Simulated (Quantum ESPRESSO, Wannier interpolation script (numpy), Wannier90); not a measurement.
# Berry curvature and Hall response of MnHg, part 2 of 3

Aim: the intrinsic anomalous Hall and Nernst conductivities of MnHg, and how far they are converged.

Quantum ESPRESSO and Wannier90; PBE, plane waves, spinors with spin–orbit coupling; Wannier interpolation.

So far. Step 2 (The state with spin–orbit coupling): The run ends ferromagnetic, in the typed pattern.

### Step 7. Check of the interpolation

Level of this step: PBE plane-wave DFT on spinors with spin-orbit coupling, PseudoDojo norm-conserving fully relativistic potentials; Wannier interpolation (Wannier90).

Before any sum the model is held against the path.

w.win reads:

```
(the same file with)
geninterp = true
```

On the command line:

```bash
$ OMP_NUM_THREADS=1 postw90.x w > geninterp.out
```

Output:

```text
[excerpt: banners, tables of k-points and intermediate centres left out]
                                    SYSTEM
                                    ------
                              Lattice Vectors (Ang)
                    a_1     3.288000   0.000000   0.000000
                    a_2     0.000000   3.288000   0.000000
                    a_3     0.000000   0.000000   3.313000
                   Unit Cell Volume:      35.81666  (Ang^3)
                        Reciprocal-Space Vectors (Ang^-1)
                    b_1     1.910944   0.000000   0.000000
                    b_2     0.000000   1.910944   0.000000
                    b_3     0.000000   0.000000   1.896524
 *----------------------------------------------------------------------------*
 |   Site       Fractional Coordinate          Cartesian Coordinate (Ang)     |
 +----------------------------------------------------------------------------+
 | mn   1   0.50000   0.50000   0.50000   |    1.64400   1.64400   1.65650    |
 | hg   1   0.00000   0.00000   0.00000   |    0.00000   0.00000   0.00000    |
 *----------------------------------------------------------------------------*
 *-------------------------------- POSTW90 -----------------------------------*
 |  Number of Wannier Functions               :                36             |
 |  Number of electrons per state             :                 1             |
 |  Scissor shift applied to conduction bands :             0.000             |
 |  Number of valence bands                   :       not defined             |
 |  Fermi energy (eV)                         :             0.000             |
 |  Output verbosity (1=low, 5=high)          :                 1             |
 |  Timing Level (1=low, 5=high)              :                 1             |
[... cut ...]
 *----------------------------------------------------------------------------*
 *----------------------------------------------------------------------------*
 *------------------------Generic Band Interpolation--------------------------*
 |  Compute Properties at given k-points      :                 T             |
 |  Calculate band gradients                  :                 F             |
 |  Write data into a single file             :                 T             |
 *----------------------------------------------------------------------------*
 *---------------------------------- K-MESH ----------------------------------*
 +----------------------------------------------------------------------------+
 |                    Distance to Nearest-Neighbour Shells                    |
 |                    ------------------------------------                    |
 |          Shell             Distance (Ang^-1)          Multiplicity         |
 |          -----             -----------------          ------------         |
 +----------------------------------------------------------------------------+
 | The b-vectors are chosen automatically                                     |
 | The following shells are used:                       1,  2                 |
 +----------------------------------------------------------------------------+
 |                        Shell   # Nearest-Neighbours                        |
 |                        -----   --------------------                        |
 |                          1               2                                 |
 |                          2               4                                 |
 +----------------------------------------------------------------------------+
 | Completeness relation is fully satisfied [Eq. (B1), PRB 56, 12847 (1997)]  |
 +----------------------------------------------------------------------------+
 |                  b_k Vectors (Ang^-1) and Weights (Ang^2)                  |
 |                  ----------------------------------------                  |
 |            No.         b_k(x)      b_k(y)      b_k(z)        w_b           |
 |            ---        --------------------------------     --------        |
 +----------------------------------------------------------------------------+
 |                           b_k Directions (Ang^-1)                          |
 |                           -----------------------                          |
 |            No.           x           y           z                         |
 |            ---        --------------------------------                     |
 +----------------------------------------------------------------------------+
 Reading restart information from file w.chk :
 written on   at 21:58:50 ... done
 *---------------------------------------------------------------------------*
 |                      Generic Band Interpolation routines                  |
 *---------------------------------------------------------------------------*
 |                                All done.                                  |
 *---------------------------------------------------------------------------*
 *===========================================================================*
 *===========================================================================*
 All done: postw90 exiting
```

Wannier model against the run's bands. Electronic bands along the path, in eV, zero at the Fermi level; # counts the bands kept:

```tsv
point	#6	#7	#8	#9	#10	#11	#12	#13
Γ	-2.29	-2.24	0.30	0.33	1.45	1.50	1.52	4.55
halfway	-2.70	-2.40	-0.65	0.12	0.46	0.82	0.84	1.38
X	-3.04	-3.02	-2.53	-1.78	-0.09	0.34	0.38	1.27
halfway	-2.62	-2.61	-2.41	-1.70	0.05	0.35	0.84	1.29
M	-2.26	-2.18	-1.97	-1.51	-1.24	0.53	0.57	1.31
halfway	-2.77	-2.30	-0.55	-0.22	0.48	0.76	1.36	1.46
Γ	-2.29	-2.24	0.30	0.33	1.45	1.50	1.52	4.55
halfway	-2.64	-2.41	-0.71	0.10	0.29	0.83	0.89	1.39
Z	-3.05	-2.96	-2.52	-1.85	-0.11	0.30	0.46	1.29
halfway	-2.62	-2.59	-2.40	-1.77	0.04	0.32	0.88	1.30
R	-2.26	-2.13	-2.13	-1.40	-1.40	0.47	0.53	1.32
```

The same for DFT:

```tsv
point	#6	#7	#8	#9	#10	#11	#12	#13
Γ	-2.29	-2.24	0.30	0.33	1.45	1.50	1.52	3.89
X	-3.04	-3.02	-2.53	-1.78	-0.09	0.34	0.38	1.27
M	-2.26	-2.18	-1.97	-1.51	-1.24	0.53	0.57	1.31
Γ	-2.29	-2.24	0.30	0.33	1.45	1.50	1.52	3.89
Z	-3.05	-2.96	-2.52	-1.85	-0.11	0.30	0.46	1.29
R	-2.26	-2.13	-2.13	-1.40	-1.40	0.47	0.53	1.32
```

This step gave:

```yaml
miss_along_the_path_near_the_fermi_energy_r_m_s: 0.0107 eV
miss_along_the_path_near_the_fermi_energy_largest: 0.0581 eV
```

### Step 8. Hall conductivity by postw90

postw90 sums the same curvature point by point at zero temperature, here on a coarse mesh as a check of size and sign.

w.win reads:

```
(the same file with)
berry = true
berry_task = ahc
berry_kmesh = 16 16 16
fermi_energy_min = 15.7069
fermi_energy_max = 17.7069
fermi_energy_step = 0.1
```

On the command line:

```bash
$ OMP_NUM_THREADS=1 mpirun -n 4 postw90.x w > ahc.out
```

Output:

```text
[excerpt: banners, tables of k-points and intermediate centres left out]
                                    SYSTEM
                                    ------
                              Lattice Vectors (Ang)
                    a_1     3.288000   0.000000   0.000000
                    a_2     0.000000   3.288000   0.000000
                    a_3     0.000000   0.000000   3.313000
                   Unit Cell Volume:      35.81666  (Ang^3)
                        Reciprocal-Space Vectors (Ang^-1)
                    b_1     1.910944   0.000000   0.000000
                    b_2     0.000000   1.910944   0.000000
                    b_3     0.000000   0.000000   1.896524
 *----------------------------------------------------------------------------*
 |   Site       Fractional Coordinate          Cartesian Coordinate (Ang)     |
 +----------------------------------------------------------------------------+
 | mn   1   0.50000   0.50000   0.50000   |    1.64400   1.64400   1.65650    |
 | hg   1   0.00000   0.00000   0.00000   |    0.00000   0.00000   0.00000    |
 *----------------------------------------------------------------------------*
 *-------------------------------- POSTW90 -----------------------------------*
 |  Number of Wannier Functions               :                36             |
 |  Number of electrons per state             :                 1             |
 |  Scissor shift applied to conduction bands :             0.000             |
 |  Number of valence bands                   :       not defined             |
 |  Fermi energy     :      21 steps from   15.707 to   17.707 eV             |
 |  Output verbosity (1=low, 5=high)          :                 1             |
 |  Timing Level (1=low, 5=high)              :                 1             |
[... cut ...]
 ==========     0.0000    -0.0000  -205.1780
 Fermi energy (ev):   16.7069
  Points triggering refinement:    8( 0.20%)
 AHC (S/cm)       x          y          z
 ==========     0.0000     0.0000   123.5275
 Fermi energy (ev):   16.8069
  Points triggering refinement:    8( 0.20%)
 AHC (S/cm)       x          y          z
 ==========     0.0000    -0.0000   168.7407
 Fermi energy (ev):   16.9069
  Points triggering refinement:   22( 0.54%)
 AHC (S/cm)       x          y          z
 ==========     0.0000    -0.0000  -394.4492
 Fermi energy (ev):   17.0069
  Points triggering refinement:    2( 0.05%)
 AHC (S/cm)       x          y          z
 ==========     0.0000    -0.0000    -1.4725
 Fermi energy (ev):   17.1069
  Points triggering refinement:    4( 0.10%)
 AHC (S/cm)       x          y          z
 ==========     0.0000    -0.0000  -924.0561
 Fermi energy (ev):   17.2069
  Points triggering refinement:    8( 0.20%)
 AHC (S/cm)       x          y          z
 ==========     0.0000    -0.0000  -365.2641
 Fermi energy (ev):   17.3069
  Points triggering refinement:   22( 0.54%)
 AHC (S/cm)       x          y          z
 ==========    -0.0000    -0.0000 -1412.3297
 Fermi energy (ev):   17.4069
  Points triggering refinement:   26( 0.63%)
 AHC (S/cm)       x          y          z
 ==========     0.0000    -0.0000   -95.1849
 Fermi energy (ev):   17.5069
  Points triggering refinement:   34( 0.83%)
 AHC (S/cm)       x          y          z
 ==========     0.0000    -0.0000  1194.7318
 Fermi energy (ev):   17.6069
  Points triggering refinement:    2( 0.05%)
 AHC (S/cm)       x          y          z
 ==========    -0.0000    -0.0000   316.2161
 Fermi energy (ev):   17.7069
  Points triggering refinement:    0( 0.00%)
 AHC (S/cm)       x          y          z
 ==========     0.0000    -0.0000   121.7951
 *===========================================================================*
 *===========================================================================*
 All done: postw90 exiting
```

T = 0 K, mesh [16, 16, 16]. Anomalous Hall conductivity, xy against shift of the Fermi energy, zero at the Fermi energy typed for the model:

```tsv
shift of the Fermi energy (eV)	anomalous Hall conductivity, xy (S/cm)
-1.000	-444
-0.900	-412
-0.800	-221
-0.700	1051
-0.600	-582
-0.500	-531
-0.400	-392
-0.300	-13.7
-0.200	515
-0.100	-205
0.000	124
0.100	169
0.200	-394
0.300	-1.5
0.400	-924
0.500	-365
0.600	-1412
0.700	-95.2
0.800	1195
0.900	316
1.000	122
```

The scan is centred on the Fermi energy typed for the model. At zero temperature and on this coarse mesh it is a rough check: at zero shift it gives (0, 0, 124) S/cm, and the dense sum at 300 K, made further on, gives (0, 0, 17) at a Fermi energy moved by -60 meV. The two lie far apart, so the check confirms nothing.

(Part 2 of 3 ends here.)

[Logs and program files are shortened in this print: banners, set-up blocks, solver, clock and traceback lines can be left out without a mark of their own.]

[Logs are printed without paths, hosts, clocks, repeated set-up lines and the standing remarks that a program may print on its own settings, such as how far it seeks lower states.]

[Hosts, paths, dates, database ids (printed as entryN), source tags and the programs' standing remarks are cut or masked in the printed files.]

[Where a cell is said to come from a database of computed structures, the database is the Materials Project.]

[Lattice constants of own cells that a recipe calls measured were typed without a cited source.]

[This study's Quantum ESPRESSO runs used version 7.5.]
